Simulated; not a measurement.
**Charge state 0 of Br_O in SrO (Fm-3m)**

Wanted: the geometry of Br_O at charge 0 in SrO (Fm-3m), and the states that it brings. We take a cell of 54 host atoms with 1 O taken out and 1 Br put in.

Calculated with an electronic-structure code; plane-wave PAW DFT, r2SCAN; relaxation and single points of a defect supercell.

## (1) The starting structure

The cell holds 54 atoms: 27 Sr, 26 O and 1 Br. Cell: a = 10.947 Å, b = 10.947 Å, c = 10.947 Å, α = 60.0°, β = 60.0°, γ = 60.0°. It derives from SrO (space group Fm-3m). Nearest the centre at fractional (0.667, 0.667, 0.333): Br52 at 0.00 Å, Sr27 at 2.58 Å, Sr33 at 2.58 Å, Sr31 at 2.58 Å, Sr43 at 2.58 Å, Sr45 at 2.58 Å, Sr49 at 2.58 Å, O46 at 3.65 Å.

As a file:

```xyz
54
Lattice="0.0000 7.7404 7.7404 7.7404 0.0000 7.7404 7.7404 7.7404 0.0000" Properties=species:S:1:pos:R:3 pbc="T T T"
Sr    2.5801    2.5801    2.5801
O     0.0000    0.0000    0.0000
Sr    5.1603    5.1603    2.5801
O     2.5801    2.5801    0.0000
Sr    7.7404    7.7404    2.5801
O     5.1603    5.1603    0.0000
Sr    5.1603    2.5801    5.1603
O     2.5801    0.0000    2.5801
Sr    7.7404    5.1603    5.1603
O     5.1603    2.5801    2.5801
Sr   10.3205    7.7404    5.1603
O     7.7404    5.1603    2.5801
Sr    7.7404    2.5801    7.7404
O     5.1603    0.0000    5.1603
Sr   10.3205    5.1603    7.7404
O     7.7404    2.5801    5.1603
Sr   12.9007    7.7404    7.7404
O    10.3205    5.1603    5.1603
Sr    2.5801    5.1603    5.1603
O     0.0000    2.5801    2.5801
Sr    5.1603    7.7404    5.1603
O     2.5801    5.1603    2.5801
Sr    7.7404   10.3205    5.1603
O     5.1603    7.7404    2.5801
Sr    5.1603    5.1603    7.7404
O     2.5801    2.5801    5.1603
Sr    7.7404    7.7404    7.7404
O     5.1603    5.1603    5.1603
Sr   10.3205   10.3205    7.7404
O     7.7404    7.7404    5.1603
Sr    7.7404    5.1603   10.3205
O     5.1603    2.5801    7.7404
Sr   10.3205    7.7404   10.3205
O     7.7404    5.1603    7.7404
Sr   12.9007   10.3205   10.3205
O    10.3205    7.7404    7.7404
Sr    2.5801    7.7404    7.7404
O     0.0000    5.1603    5.1603
Sr    5.1603   10.3205    7.7404
O     2.5801    7.7404    5.1603
Sr    7.7404   12.9007    7.7404
O     5.1603   10.3205    5.1603
Sr    5.1603    7.7404   10.3205
O     2.5801    5.1603    7.7404
Sr    7.7404   10.3205   10.3205
O     5.1603    7.7404    7.7404
Sr   10.3205   12.9007   10.3205
O     7.7404   10.3205    7.7404
Sr    7.7404    7.7404   12.9007
O     5.1603    5.1603   10.3205
Sr   10.3205   10.3205   12.9007
Br    7.7404    7.7404   10.3205
Sr   12.9007   12.9007   12.9007
O    10.3205   10.3205   10.3205
```

Known beforehand: the electronic dielectric constant, 3.86, and the static one, 21.43, computed on the host (DFPT, PBEsol, on the r2SCAN cell), and a cell off the functional's own equilibrium shifts the ionic part.

The cell's shortest repeat is 10.9 Å.

Spin is on, and the cell's moment is fixed at 1 μB.

## (2) Relaxing the atoms, r2SCAN

Each atom starts 0.05 Å or so off its site in a random direction: a symmetric start keeps its symmetry, and would miss off-centre moves and Jahn–Teller distortions. Forces are taken at one point at (¼, ¼, ¼). The electron count is odd, so at least one spin is unpaired; this run locks the moment at 1 μB.

The input, q0_M1.relax/input.yaml:

```yaml
crystal:
  lattice:
    - [0.0, 2.58013597, 2.58013597]
    - [2.58013597, 0.0, 2.58013597]
    - [2.58013597, 2.58013597, 0.0]
  atoms:
    - { symbol: Sr, position: [0.5, 0.5, 0.5] }
    - { symbol: O, position: [0.0, 0.0, 0.0] }
  supercell: [3, 3, 3]
  defects: [{ substitution: { at: 51, symbol: Br } }]
basis:
  ecutwfc: 500
  xc_grid: 2
hamiltonian:
  xc: r2scan
  pseudopotentials: { kind: paw, paw: { folder: soft_1 } }
kpoints:
  mp_grid: { grid: [1, 1, 1], shift: [0.25, 0.25, 0.25] }
magnetization:
  spin_polarized: true
  initial_magnetization: 1
  spin_locking: { lock_magnetization: hard }
scf:
  occupations: { method: fixed }
  max_iter: 80
output:
  forces: true
  charged_corrections: { epsilon: 3.86, static_epsilon: 21.43 }
relax:
  f_tol: 0.02
  max_steps: 80
  random_displacement: { amplitude: 0.05, seed: 1015 }
checkpoint:
  write: "../q0_M1.relax.run"
  compress: false
  write_wavefunctions: true
  write_every: 100000
```

Run with:

```
$ dft run input.yaml --threads 4 --pin off --max-ram 15073MiB --backend cpu --events-out ev --progress --plain --runs-dir out
```

Numbers of over 12 decimals in the logs are rounded to 6 here.

The program printed:

```text
[... repeated set-up lines and file paths are left out, and long positions are rounded to six places ...]
Warning: This run holds its total moment fixed (magnetization.spin_locking.lock_magnetization: hard) and mixes its density by anderson or broyden (scf.mixing.algorithm, typed or taken by auto). [...]
Engine: dft, aarch64-unknown-linux-gnu
Pseudopotentials: kind: paw
Pseudopotential: Sr, paw, valence charge 10, recommended cutoff 500 eV (meta_gga), soft_1/Sr.paw
Pseudopotential: O, paw, valence charge 6, recommended cutoff 500 eV (meta_gga), soft_1/O.paw
Pseudopotential: Br, paw, valence charge 7, recommended cutoff 500 eV (meta_gga), soft_1/Br.paw
Functional definition: r2SCAN
  parameter k0 = 0.174
  parameter k1 = 0.065
  parameter a1 = 4.9479
  exchange = r2scan_x(k0 = k0, k1 = k1, a1 = a1)
  correlation = r2scan_c
Crystal: 54 atoms, lattice volume = 927.516 Å³
Basis set: ecut = 500 eV, 23505 PW (Γ), exchange–correlation on 160×160×160 points (8 copies of the dense FFT grid, shifted against one another)
Bands: 271, of which v1, the nominal top of the filled ones, is band 217 counted from 1 (216 counted from 0)
Symmetry: 1 space group operations
k-points: 1
Non-local potential: Sr, projectors of the file, l = 0: 3, l = 1: 2, l = 2: 2
Non-local potential: O, projectors of the file, l = 0: 2, l = 1: 2, l = 2: 1
Non-local potential: Br, projectors of the file, l = 0: 2, l = 1: 2, l = 2: 2
PAW form: soft (Blöchl's): semilocal exchange-correlation on the pseudo side does not see the compensation charge
PAW frozen core: Sr, regenerated for the run's functional (the file was generated under x = pbe(κ = 0.804, μ = 0.219515), c = pbe(β = 0.066725))
PAW frozen core: O, regenerated for the run's functional (the file was generated under x = pbe(κ = 0.804, μ = 0.219515), c = pbe(β = 0.066725))
PAW frozen core: Br, regenerated for the run's functional (the file was generated under x = pbe(κ = 0.804, μ = 0.219515), c = pbe(β = 0.066725))
PAW one-centre angular grid: Sr, 302 points (default); XC on 160 Gauss nodes
PAW one-centre angular grid: O, 302 points (default); XC on 160 Gauss nodes
PAW one-centre angular grid: Br, 302 points (default); XC on 160 Gauss nodes
Initial density: superposition of atomic densities (chi_scale 0.1, normalization cell, long waves kept (reshape's long-wave potential 0.07 eV rms))
Starting moments: Σ|m| = 1 μB on 54 of 54 sites
Initial wavefunctions: pseudopotential atomic-orbital guess
Functional: x = r2scan, c = r2scan; τ floored in thin density (d = 2e-4 eV/Å³)
SCF iter   1: F=—  HF=-113649.744942 eV  |F-HF|=—  |Δ(HF+E_count)|=         —  Δρ=3.76e-2 (↑3.76e-2 ↓3.70e-2)  dr2=4.10e1  dr2_τ=4.86e-1  dr2_m=1.58e-2  M=1.000 μB ∫|m|=1.013 μB  β_m=1.20  ethr=3.10e-3  ⟨swp⟩=12.5  Hψ=2695  notcnv=0  defer=104
preconditioner: auto → Resta (q_TF=auto, 2.403 Å⁻¹)  ε∞=3.2  [insulator: Δε(μ)=0.035 eV  Ē_g=16.101 eV  n_scr=228 (ndim 8)  ℏωp=23.7 eV  f_vac=0.000  ε∞_Penn≈3.2]
spin=Collinear: Resta preconditioning applied to the charge; magnetization (m = ρ↑ − ρ↓) channel mixes plain (no charge-response kernel on spin).
SCF iter   2: F=—  HF=-113647.377176 eV  |F-HF|=—  |Δ(HF+E_count)|=    2.37e0  Δρ=1.59e-2 (↑1.59e-2 ↓1.58e-2)  dr2=9.62e0  dr2_τ=1.71e-1  dr2_m=1.08e-3  M=1.000 μB ∫|m|=1.092 μB  β_m=1.20  ethr=3.10e-3  ⟨swp⟩=4.5  Hψ=1134  notcnv=0  defer=104  κ⁻¹=1.0e0(r=1)
SCF iter   3: F=—  HF=-113647.703780 eV  |F-HF|=—  |Δ(HF+E_count)|=   3.27e-1  Δρ=1.01e-2 (↑1.01e-2 ↓1.01e-2)  dr2=4.56e0  dr2_τ=3.57e-2  dr2_m=7.90e-5  M=1.000 μB ∫|m|=1.103 μB  β_m=1.20  ethr=2.22e-3  ⟨swp⟩=3.5  Hψ=533  notcnv=0  defer=104  κ⁻¹=3.6e-2(r=2)
SCF iter   4: F=—  HF=-113648.857091 eV  |F-HF|=—  |Δ(HF+E_count)|=    1.15e0  Δρ=3.46e-3 (↑3.37e-3 ↓3.46e-3)  dr2=4.72e-1  dr2_τ=4.52e-3  dr2_m=1.61e-4  M=1.000 μB ∫|m|=1.097 μB  β_m=1.20  ethr=1.05e-3  ⟨swp⟩=6.0  Hψ=1112  notcnv=0  defer=105  κ⁻¹=7.6e-3(r=3)
SCF iter   5: F=—  HF=-113648.936916 eV  |F-HF|=—  |Δ(HF+E_count)|=   7.98e-2  Δρ=1.97e-3 (↑1.97e-3 ↓1.95e-3)  dr2=1.03e-1  dr2_τ=1.52e-3  dr2_m=3.69e-5  M=1.000 μB ∫|m|=1.098 μB  β_m=1.20  ethr=1.09e-4  ⟨swp⟩=3.5  Hψ=876  notcnv=0  defer=105  κ⁻¹=8.0e-4(r=4)
SCF iter   6: F=—  HF=-113648.968601 eV  |F-HF|=—  |Δ(HF+E_count)|=   3.17e-2  Δρ=4.81e-4 (↑4.55e-4 ↓4.81e-4)  dr2=5.11e-3  dr2_τ=1.33e-4  dr2_m=8.93e-5  M=1.000 μB ∫|m|=1.114 μB  β_m=1.20  ethr=2.38e-5  ⟨swp⟩=5.5  Hψ=840  notcnv=0  defer=105  κ⁻¹=9.7e-5(r=5)
SCF iter   7: F=—  HF=-113648.972835 eV  |F-HF|=—  |Δ(HF+E_count)|=   4.23e-3  Δρ=2.25e-4 (↑2.25e-4 ↓2.18e-4)  dr2=1.21e-3  dr2_τ=3.14e-5  dr2_m=6.48e-6  M=1.000 μB ∫|m|=1.106 μB  β_m=1.20  ethr=1.18e-6  ⟨swp⟩=2.0  Hψ=836  notcnv=0  defer=105  κ⁻¹=2.5e-5(r=6)
SCF iter   8: F=—  HF=-113648.973351 eV  |F-HF|=—  |Δ(HF+E_count)|=   5.16e-4  Δρ=1.19e-4 (↑1.12e-4 ↓1.19e-4)  dr2=2.89e-4  dr2_τ=8.16e-6  dr2_m=2.11e-6  M=1.000 μB ∫|m|=1.103 μB  β_m=1.20  ethr=2.80e-7  ⟨swp⟩=3.0  Hψ=747  notcnv=0  defer=105  κ⁻¹=7.6e-6(r=7)
SCF iter   9: F=—  HF=-113648.973517 eV  |F-HF|=—  |Δ(HF+E_count)|=   1.66e-4  Δρ=4.45e-5 (↑4.12e-5 ↓4.45e-5)  dr2=4.62e-5  dr2_τ=1.02e-6  dr2_m=8.26e-7  M=1.000 μB ∫|m|=1.104 μB  β_m=1.20  ethr=6.66e-8  ⟨swp⟩=3.0  Hψ=824  notcnv=0  defer=105  κ⁻¹=1.1e-6(r=8)
SCF iter  10: F=—  HF=-113648.973540 eV  |F-HF|=—  |Δ(HF+E_count)|=   2.34e-5  Δρ=2.19e-5 (↑2.05e-5 ↓2.19e-5)  dr2=8.98e-6  dr2_τ=2.63e-7  dr2_m=3.76e-7  M=1.000 μB ∫|m|=1.105 μB  β_m=1.20  ethr=2.31e-9  ⟨swp⟩=7.0  Hψ=1881  notcnv=0  κ⁻¹=2.2e-6(r=8)
SCF iter  11: F=—  HF=-113648.973545 eV  |F-HF|=—  |Δ(HF+E_count)|=   4.72e-6  Δρ=1.45e-5 (↑1.45e-5 ↓1.21e-5)  dr2=5.01e-6  dr2_τ=8.55e-8  dr2_m=6.54e-8  M=1.000 μB ∫|m|=1.105 μB  β_m=1.20  ethr=2.07e-9  ⟨swp⟩=6.0  Hψ=1718  notcnv=0  κ⁻¹=3.2e-7(r=8)
SCF iter  12: F=-113648.973546 eV  HF=-113648.973546 eV  |F-HF|=1.52e-7  |Δ(HF+E_count)|=   1.09e-6  Δρ=9.02e-6 (↑8.54e-6 ↓9.02e-6)  dr2=2.00e-6  dr2_τ=4.07e-8  dr2_m=3.56e-8  M=1.000 μB ∫|m|=1.104 μB  ethr=1.16e-9  ⟨swp⟩=5.5  Hψ=1503  notcnv=0
SCF 1 converged in 12 iterations: F = -113648.973546 eV  dr2 = 2.00e-6
  greatest PAW one-centre occupation: 0.989 electrons in one spin orbital (limit 2), on the Sr atom at site 48 (counted from 0), in its partial waves of l = 0
relax step   1: F+E_penalty+E_count = -113648.97354640 eV  Δ(F+E_penalty+E_count) = +0.000e0 eV  max|allowed force component| = 4.612e0 eV/Å  Δτ_max = 0.0000 Å  (12 SCF iters, dr2 threshold 1.00e-5 eV, accepted)
[... the SCF cycles and remarks between the steps are left out from here to the last step ...]
[...]
SCF iter   2: F=—  HF=-113652.391429 eV  |F-HF|=—  |Δ(HF+E_count)|=   1.92e-3  Δρ=1.91e-4 (↑1.91e-4 ↓1.46e-4)  dr2=1.48e-3  dr2_τ=9.43e-6  dr2_m=1.16e-5  M=1.000 μB ∫|m|=1.150 μB  β_m=1.20  ethr=5.65e-7  ⟨swp⟩=2.0  Hψ=962  notcnv=0  defer=105  κ⁻¹=1.0e0(r=1)
SCF iter   3: F=—  HF=-113652.391305 eV  |F-HF|=—  |Δ(HF+E_count)|=   1.24e-4  Δρ=1.31e-4 (↑1.31e-4 ↓1.17e-4)  dr2=8.68e-4  dr2_τ=3.55e-6  dr2_m=7.65e-7  M=1.000 μB ∫|m|=1.150 μB  β_m=1.20  ethr=3.41e-7  ⟨swp⟩=2.5  Hψ=719  notcnv=0  defer=103  κ⁻¹=3.0e-2(r=2)
SCF iter   4: F=—  HF=-113652.391192 eV  |F-HF|=—  |Δ(HF+E_count)|=   1.12e-4  Δρ=6.31e-5 (↑3.98e-5 ↓6.31e-5)  dr2=1.12e-4  dr2_τ=1.12e-6  dr2_m=3.73e-6  M=1.000 μB ∫|m|=1.151 μB  β_m=1.20  ethr=2.00e-7  ⟨swp⟩=2.5  Hψ=790  notcnv=0  defer=104  κ⁻¹=5.4e-3(r=3)
SCF iter   5: F=—  HF=-113652.391265 eV  |F-HF|=—  |Δ(HF+E_count)|=   7.29e-5  Δρ=2.09e-5 (↑1.85e-5 ↓2.09e-5)  dr2=1.52e-5  dr2_τ=1.61e-7  dr2_m=2.02e-7  M=1.000 μB ∫|m|=1.151 μB  β_m=1.20  ethr=2.58e-8  ⟨swp⟩=2.0  Hψ=855  notcnv=0  defer=93  κ⁻¹=1.1e-3(r=4)
SCF iter   6: F=—  HF=-113652.393017 eV  |F-HF|=—  |Δ(HF+E_count)|=   1.75e-3  Δρ=1.06e-5 (↑1.06e-5 ↓9.74e-6)  dr2=3.77e-6  dr2_τ=3.35e-8  dr2_m=8.61e-8  M=1.000 μB ∫|m|=1.151 μB  β_m=1.20  ethr=3.52e-9  ⟨swp⟩=2.5  Hψ=810  notcnv=0  defer=93  κ⁻¹=4.9e-4(r=5)
SCF iter   7: F=—  HF=-113652.393017 eV  |F-HF|=—  |Δ(HF+E_count)|=   2.53e-7  Δρ=5.41e-6 (↑5.41e-6 ↓4.57e-6)  dr2=7.67e-7  dr2_τ=7.09e-9  dr2_m=5.85e-8  M=1.000 μB ∫|m|=1.151 μB  β_m=1.20  ethr=8.70e-10  ⟨swp⟩=2.0  Hψ=767  notcnv=0  defer=93  κ⁻¹=1.2e-4(r=6)
SCF iter   8: F=—  HF=-113652.393018 eV  |F-HF|=—  |Δ(HF+E_count)|=   3.63e-7  Δρ=2.68e-6 (↑2.49e-6 ↓2.68e-6)  dr2=1.19e-7  dr2_τ=3.16e-9  dr2_m=3.90e-9  M=1.000 μB ∫|m|=1.151 μB  β_m=1.20  ethr=1.77e-10  ⟨swp⟩=2.5  Hψ=883  notcnv=0  defer=93  κ⁻¹=2.3e-5(r=7)
SCF iter   9: F=—  HF=-113652.393018 eV  |F-HF|=—  |Δ(HF+E_count)|=   6.04e-9  Δρ=1.84e-6 (↑1.84e-6 ↓1.71e-6)  dr2=4.95e-8  dr2_τ=1.42e-9  dr2_m=6.85e-10  M=1.000 μB ∫|m|=1.151 μB  β_m=1.20  ethr=2.31e-11  ⟨swp⟩=4.0  Hψ=1726  notcnv=0  κ⁻¹=3.5e-6(r=8)
SCF iter  10: F=-113652.393018 eV  HF=-113652.393018 eV  |F-HF|=4.95e-10  |Δ(HF+E_count)|=   2.19e-8  Δρ=5.36e-7 (↑4.87e-7 ↓5.36e-7)  dr2=5.10e-9  dr2_τ=1.57e-10  dr2_m=1.68e-10  M=1.000 μB ∫|m|=1.151 μB  ethr=1.14e-11  ⟨swp⟩=3.5  Hψ=1415  notcnv=0
SCF 19 converged in 10 iterations: F = -113652.393018 eV  dr2 = 5.10e-9
relax step  19: F+E_penalty+E_count = -113652.39301776 eV  Δ(F+E_penalty+E_count) = -2.518e-4 eV  max|allowed force component| = 1.449e-2 eV/Å  Δτ_max = 0.0047 Å  (10 SCF iters, accepted)
NSCF: frozen V_eff on 1 k-points
the band table was solved once a step of the walk had ended and its energy, with any forces and stress, was formed, with the checks that follow a solve (2905 applications of the Hamiltonian). They found nothing against the state; [...]
iter 1 solved again at ethr=1.20e-12 eV; its pass at ethr=3.10e-3 eV (dr2=5.20e-9 eV) is discarded
SCF iter   1: F=—  HF=-113652.393018 eV  |F-HF|=—  |Δ(HF+E_count)|=         —  Δρ=5.34e-7 (↑4.86e-7 ↓5.34e-7)  dr2=5.10e-9  dr2_τ=1.55e-10  dr2_m=1.65e-10  M=1.000 μB ∫|m|=1.151 μB  β_m=1.20  ethr=1.20e-12  ⟨swp⟩=2.0  Hψ=1920  notcnv=0
SCF iter   2: F=-113652.393018 eV  HF=-113652.393018 eV  |F-HF|=1.86e-9  |Δ(HF+E_count)|=  7.71e-10  Δρ=3.69e-7 (↑3.69e-7 ↓3.58e-7)  dr2=3.01e-9  dr2_τ=6.77e-11  dr2_m=1.28e-11  M=1.000 μB ∫|m|=1.151 μB  ethr=1.18e-12  ⟨swp⟩=2.0  Hψ=983  notcnv=0
SCF 20 converged in 2 iterations: F = -113652.393018 eV  dr2 = 3.01e-9
NSCF: frozen V_eff on 1 k-points
the band table was solved once a step of the walk had ended and its energy, with any forces and stress, was formed, with the checks that follow a solve (1931 applications of the Hamiltonian). They found nothing against the state; [...]
SCF converged after 2 iterations
Stability not checked: this state was not tested for a lower state beside it, because the mixer in use, unlike msr1, does not test its closes by its own steps (another_mixer; see scf.mixing.algorithm and scf.lower_state_search)
Magnetization: 1.0000 μB (217.0000 up, 216.0000 down)
Absolute magnetization: 1.1439 μB (∫|ρ↑−ρ↓|, with the PAW one-centre terms)
Spin contamination: 0.0004 ħ² per cell (⟨S²⟩ above its minimum at these occupations)
Per-site moments (μB) at R_I (Å): [(0.00973273, 1.059525), (-0.00123106, 0.981141), (0.00971575, 1.060166), [... 51 left out ...]
Free energy (F): -113652.393018 eV
Harris-Foulkes:  -113652.393018 eV  (|F-HF|=1.86e-9)
Internal energy: -113652.393018 eV  (E = F + TS)
E sigma→0 (E₀):  -113652.393018 eV
Fermi energy:    11.800747 (↑ 11.800747, ↓ 7.648941) eV
--- Per-component energies (eV) ---
  E_band       = -1837.279949
  E_kinetic    = 10937.553685
  E_local      = -23753.504621  (includes V_loc(G=0)·N_el)
  E_nonlocal   = 7673.971442
  E_hartree    = 6344.981259
  E_xc         = -6548.220460
  E_vxc        = -7472.732695  (∫ρ·V_xc dr)
  E_paw        = -79832.707932  (= ΣΔE_a)
  E_vpaw       = -2337.753335  (= ΣTr[D̂ρ^β])
  E_aug_tail   = 0.007231  (compensation charges beyond the density's cutoff)
  E_vtau       = 425.215795  (kinetic-family band-sum trace: ∫τ·v_τ [+ j·A + Jᵃ·Aᵃ] dr)
  E_ewald      = -28469.541982
  E_core_change = -4.931640  (= ΣΔE_core)
  E_smearing   = -0.000000  (= −TS)
  E_closure    = 0.000000  (closes the sum)
  Σ components = -113652.393018   (vs F -113652.393018, Δ=0.00e0)
--- Forces (eV/Å), atoms counted from 1 ---
  atom   1  Sr    -0.01444421     0.00687764     0.00006190
  atom   2  O      0.00664441    -0.00736479    -0.00114418
  [... 24 atoms left out ...]
  atom  27  Sr    -0.00478899     0.00196227     0.00198523
  [... 3 atoms left out ...]
  atom  31  Sr     0.00562920    -0.00227833    -0.00830413
  [... 1 atom left out ...]
  atom  33  Sr     0.00313386    -0.00698525     0.00411844
  [... 2 atoms left out ...]
  atom  36  O      0.00505930     0.00227820    -0.00838462
  [... 6 atoms left out ...]
  atom  43  Sr    -0.00170287    -0.00631120     0.00741143
  [... 1 atom left out ...]
  atom  45  Sr     0.00175827     0.00435939    -0.00209108
  [... 2 atoms left out ...]
  atom  48  O     -0.00066085    -0.00654943     0.00806555
  atom  49  Sr    -0.00406059     0.00912602    -0.00151298
  [... 2 atoms left out ...]
  atom  52  Br    -0.00136559    -0.00045900     0.00094764
  [... 1 atom left out ...]
  atom  54  O      0.00250967    -0.00611197    -0.00269510
  max |Σ_I F_I| component: 4.46e-3 eV/Å
--- Band table (eV) ---
  k-point 0 ↑: bands = ["-25.7076", "-25.6757", "-25.6699", "-25.6660", [... 263 left out ...] "15.7009", "15.7212", "15.8559", "16.0733"]
  k-point 0 ↓: bands = ["-25.6953", "-25.6632", "-25.6574", "-25.6535", [... 263 left out ...] "15.7369", "15.7480", "15.8850", "16.1027"]
--- Relaxed structure (19 steps of the walk, 16 accepted, 0 SCFs on fresh bases) ---
  F+E_penalty+E_count = -113652.39301776 eV   max|allowed force component| = 1.449e-2 eV/Å
  atoms:
    - { symbol: Sr, position: [0.165289, 0.167757, 0.167889] }
    - { symbol: O, position: [0.003964, 0.002982, -0.003553] }
    [... 24 atoms left out ...]
    - { symbol: Sr, position: [0.482585, 0.484688, 0.516700] }
    [... 3 atoms left out ...]
    - { symbol: Sr, position: [0.483775, 0.850669, 0.149556] }
    [... 1 atom left out ...]
    - { symbol: Sr, position: [0.482958, 0.849667, 0.516977] }
    [... 2 atoms left out ...]
    - { symbol: O, position: [0.333234, 0.667298, 0.666250] }
    [... 6 atoms left out ...]
    - { symbol: Sr, position: [0.849560, 0.483509, 0.150864] }
    [... 1 atom left out ...]
    - { symbol: Sr, position: [0.849793, 0.483879, 0.515853] }
    [... 2 atoms left out ...]
    - { symbol: O, position: [0.666211, 0.333065, 0.667454] }
    - { symbol: Sr, position: [0.848709, 0.850960, 0.149819] }
    [... 2 atoms left out ...]
    - { symbol: Br, position: [0.666217, 0.667238, 0.333278] }
    [... 1 atom left out ...]
    - { symbol: O, position: [0.667034, 0.667154, 0.666371] }
```

It took 13 min on 4 threads of Arm Neoverse V2, shared host; peak memory 3.8 GiB; 50 min of CPU time.

Step by step:

```tsv
step	energy less that of the first step (eV)	largest force component (eV/Å)
1	0.0000	4.6119
2	-2.9612	1.2132
3	-3.3730	0.4867
4	-3.4131	0.1004
5	-3.4140	0.1632
6	-3.4172	0.0180
7	-3.4172	0.0180
8	-3.4174	0.0083
9	-3.4175	0.0061
10	-3.4177	0.0137
11	-3.3907	0.1946
12	-3.4178	0.0159
13	-3.4180	0.0193
14	-3.4182	0.0225
15	-0.3973	1.4151
16	-3.4185	0.0237
17	-3.4038	0.1029
18	-3.4192	0.0155
19	-3.4195	0.0145
```

Relaxation steps 11, 15, 17 were tried and not accepted.

The atoms that moved most (Å, from the sites as typed, ahead of the random displacement, the mean shift of all atoms taken out):

```tsv
atom	dx	dy	dz	length
Sr49	0.002	-0.008	0.254	0.255
Sr27	0.007	-0.002	-0.254	0.254
Sr31	-0.002	-0.254	0.008	0.254
Sr43	-0.254	0.007	-0.003	0.254
Sr33	0.254	0.003	-0.007	0.254
Sr45	-0.006	0.254	0.002	0.254
O2	-0.008	0.007	0.053	0.054
O20	0.009	-0.053	-0.007	0.054
```

The largest force component ends at 0.0145 eV/Å, within the tolerance of 0.02 eV/Å. The energy fell by 3.42 eV, counted from the randomly displaced start.

Neighbours of Br52 at the end:

```tsv
atom	distance (Å)
Sr33	2.834
Sr43	2.834
Sr45	2.834
Sr31	2.834
Sr27	2.834
Sr49	2.835
O10	3.645
O36	3.645
O38	3.646
O34	3.649
O16	3.649
O50	3.650
O54	3.650
O40	3.650
O46	3.651
O22	3.658
```

(Part 1 of 2 ends here.)

[Logs are printed without paths, hosts, clocks, repeated set-up lines and the standing remarks that a program may print on its own settings, such as how far it seeks lower states.]

[Hosts, paths, dates, database ids (printed as entryN), source tags and the programs' standing remarks are cut or masked in the printed files.]

[A defect's name tells the site on which it was built; relaxed atoms can leave that site.]

[For some hosts the program warned that the k-mesh of the response run may be too coarse for force constants and the static dielectric constant; such warnings are not shown here.]
